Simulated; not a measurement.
# Angle-resolved view of monolayer AsP, part 4 of 4

Wanted: the bands by layer, the work function or ionisation potential, and valence spectra of monolayer AsP.

DFT, PBEsol, plane-wave PAW, default files, scalar-relativistic (the session's first sound run).

So far, work function, upper face (eV): step 3 (relaxing the atoms, PBEsol) 4.12; step 4 (bands by layer, PBEsol) 4.10; step 5 (with spin–orbit coupling, PBEsol spin-orbit) 4.10; step 6 (with r²SCAN, r2SCAN) 4.11.

## 7. Maps in the surface zone

This step: DFT, PBEsol, plane-wave PAW, default files, scalar-relativistic.

Analysers record intensity over the zone at fixed energy, so the same weights are taken on a square grid of wave vectors.

The input, input.yaml:

```yaml
crystal:
  lattice:
    - [3.5196375436, 0.0, 0.0]
    - [0.0, 4.1337274079, 0.0]
    - [0.0, 0.0, 17.3861444872]
  atoms:
    - { symbol: As, position: [0.0, 0.3812974258, 0.5700008136] }
    - { symbol: P, position: [0.5, -0.0007504212, 0.56208692] }
    - { symbol: P, position: [0.5, 0.9036554827, 0.43791308] }
    - { symbol: As, position: [0.0, 0.5216076357, 0.4299991864] }
kpoints:
  mp_grid: { grid: [8, 6, 1] }
scf:
  occupations: { method: fermi_dirac, width: 0.02 }
  n_extra_bands: 8
hamiltonian:
  xc: pbesol
  pseudopotentials: { kind: paw }
output:
  forces: true
  write_potential: true
  volumetric_format: []
  eigenstates:
    kpoints:
      - [0.378774, 0.2703854, 0.0]
      - [0.4305428, 0.2703854, 0.0]
      - [0.4823117, 0.2703854, 0.0]
      - [-0.4659195, 0.2703854, 0.0]
      - [-0.4141507, 0.2703854, 0.0]
      - [-0.3623818, 0.2703854, 0.0]
      # [... 161 more points ...]
      - [-0.0517688, 0.0, 0.0]
      - [0.0, 0.0, 0.0]
    e_range: [-3.0, 1.5]
    unfold:
      supercell_matrix: [[1, 0, 0], [0, 1, 0], [0, 0, 1]]
      layers:
        axis: 3
        edges: [0.20131, 0.402619, 0.416999, 0.583001, 0.597381, 0.79869]
```

Launch:

```
$ dft run input.yaml --threads 2 --pin off --max-ram 4096MiB --backend cpu --events-out ev --progress --plain --runs-dir out
```

Numbers of over 12 decimals in the logs are rounded to 6 here.

Log:

```text
[...]
Crystal: 4 atoms, lattice volume = 252.955 Å³
Basis set: ecut = 420 eV, 4897 PW (Γ), exchange–correlation on 48×60×240 points (8 copies of the dense FFT grid, shifted against one another)
Bands: 28, of which v1, the nominal top of the filled ones, is band 20 counted from 1 (19 counted from 0)
Symmetry: 4 space group operations
[...]
k-points: 20 of 48
[...]
SCF iter   1: F=—  HF=-11105.646750 eV  |F-HF|=—  |Δ(HF+E_count)|=         —  Δρ=2.22e-3  dr2=1.95e-2  ethr=1.77e-3  ⟨swp⟩=9.1  Hψ=3239  notcnv=0  defer=1
[...]
SCF iter   6: F=-11105.643302 eV  HF=-11105.643302 eV  |F-HF|=1.15e-7  |Δ(HF+E_count)|=   5.50e-8  Δρ=5.93e-6  dr2=7.44e-8  ethr=2.50e-10  ⟨swp⟩=18.1  Hψ=5322  notcnv=0
SCF 1 converged in 6 iterations: F = -11105.643302 eV  dr2 = 7.44e-8
[...]
SCF converged after 6 iterations
Free energy (F): -11105.643302 eV
[...]
Internal energy: -11105.641957 eV  (E = F + TS)
E sigma→0 (E₀):  -11105.642629 eV
Entropy (-TS):   -0.001345 eV (-0.336 meV/atom)
Fermi energy:    0.164188 eV
[...]
--- Forces (eV/Å), atoms counted from 1 ---
  atom   1  As     0.00000000    -0.00191102     0.01272280
  atom   2  P      0.00000000    -0.00394387     0.01155545
  atom   3  P      0.00000000     0.00394387    -0.01155545
  atom   4  As     0.00000000     0.00191102    -0.01272280
  max |Σ_I F_I| component: 2.17e-19 eV/Å
--- Band table (eV; the first three rows and the last of 20) ---
  k-point 0: bands = [... 16 lower, -3.9163, -2.4243, -1.9819, -0.1955, 0.0827, 1.3255, 2.4724, 3.4903, ... 4 higher]
  k-point 1: bands = [... 16 lower, -3.7387, -1.9400, -1.3811, -1.0375, 0.6243, 1.6701, 2.1737, 2.8013, ... 4 higher]
  k-point 2: bands = [... 16 lower, -2.6400, -2.0501, -1.9933, 0.1646, 0.8808, 1.3506, 1.9904, 2.5687, ... 4 higher]
  k-point 19: bands = [... 16 lower, -5.1655, -4.8478, -2.3017, -2.0025, 1.9816, 2.4996, 4.4963, 4.6773, ... 4 higher]
```

Elapsed: 22 s, on 2 threads of Arm Neoverse V2, shared host; peak memory 0.83 GiB; 43 s of CPU time.

This step gave:

| Property | Result |
| --- | --- |
| free energy | -11105.6433 eV |
| energy at zero smearing | -11105.6426 eV |
| smearing term TS | 0.001345 eV |
| Fermi energy | 0.1642 eV |
| work function, upper face | 4.096 eV |
| work function, lower face | 4.096 eV |

A(k, E = -0.30 eV), top over kx and ky. Zero: Fermi level; centre [0, 0, 0]; axes [1, 0, 0], [0, 1, 0].

Ten even steps from '0' (0.001 eV⁻¹) to '9' (0.822 eV⁻¹):
```
0000000000000000000000000
0000000000010100000000000
0000000000000000000000000
0000000000030300000000000
0000000000000000000000000
0000000000032300000000000
0000000000000000000000000
0000000000092900000000000
0000000000000000000000000
0000000000000000000000000
0000000000000000000000000
0000000000000000000000000
0000000000148410000000000
0000000000000000000000000
0000000000000000000000000
0000000000000000000000000
0000000000000000000000000
0000000000092900000000000
0000000000000000000000000
0000000000032300000000000
0000000000000000000000000
0000000000030300000000000
0000000000000000000000000
0000000000010100000000000
0000000000000000000000000
```
Columns: kx (Å⁻¹) from -1.11 to 1.11; rows upwards: ky (Å⁻¹) from -1.11 to 1.11.

A(k, E = -0.80 eV), top over kx and ky. Zero: Fermi level; centre [0, 0, 0]; axes [1, 0, 0], [0, 1, 0].

Ten even steps from '_' (0.00 eV⁻¹) to '@' (1.03 eV⁻¹):
```
____________________..______..____________________
__________________________________________________
__________________________________________________
____________________..______..____________________
____________________--______--____________________
__________________________________________________
__________________________________________________
____________________..______..____________________
____________________**..++..**____________________
__________________________________________________
__________________....::::::....__________________
________________..@@..______..@@..________________
________________::..__________..::________________
________________..@@..______..@@..________________
__________________....::::::....__________________
__________________________________________________
____________________**..++..**____________________
____________________..______..____________________
__________________________________________________
__________________________________________________
____________________--______--____________________
____________________..______..____________________
__________________________________________________
__________________________________________________
____________________..______..____________________
```
Columns: kx (Å⁻¹) from -1.11 to 1.11; rows upwards: ky (Å⁻¹) from -1.11 to 1.11.

Levels are drawn here with a half width of 0.05 eV, so heights of A(k,E) don't compare between steps with other widths.

In the map at -0.30 eV the intensity peaks 0.47 Å⁻¹ from the map's centre (the map runs past the first zone), and 2 % of the points pass 30 % of that peak; the grid step of 0.09 Å⁻¹ is coarse against sharp contours.

## 8. Summary of results

```yaml
work_function: 4.10 eV
```

**Reading.** The Fermi level of monolayer AsP lies 4.10 eV below the vacuum. At 21.2 eV the valence spectrum has its highest listed peaks within 10.8 eV at 1.4 eV (As 4p), 2.5 eV (As 4p) and 4.9 eV (As 4p). At 1486.7 eV the valence spectrum has its highest listed peaks within 16.8 eV at 2.5 eV (As 4p), 3.5 eV (As 4p), 5.0 eV (As 4p), 10.2 eV (As 4s) and 12.7 eV (As 4s). The shell named is the one with most of the intensity, cross sections included, not always the one with most states there. In the main run, from 1486.7 eV towards hard X-rays the As 4s share grows by 19 points, as its cross section falls more slowly with photon energy than those of the shells it gains on. With spin-orbit coupling on, the work function stays within 0.02 eV. With r²SCAN, the work function stays within 0.02 eV. The structure comes from a computed Materials Project entry, not from a measurement. Small or evenly spaced maxima in the DOS and spectra can be ripples of the k-mesh.

[Logs are printed without paths, hosts, clocks, repeated set-up lines and the standing remarks that a program may print on its own settings, such as how far it seeks lower states.]

[Hosts, paths, dates, database ids (printed as entryN), source tags and the programs' standing remarks are cut or masked in the printed files.]

[Maps of the electrostatic potential energy from the program leave out the sawtooth potential of an applied field or a dipole correction, so their vacuum need not be flat; work functions include it.]
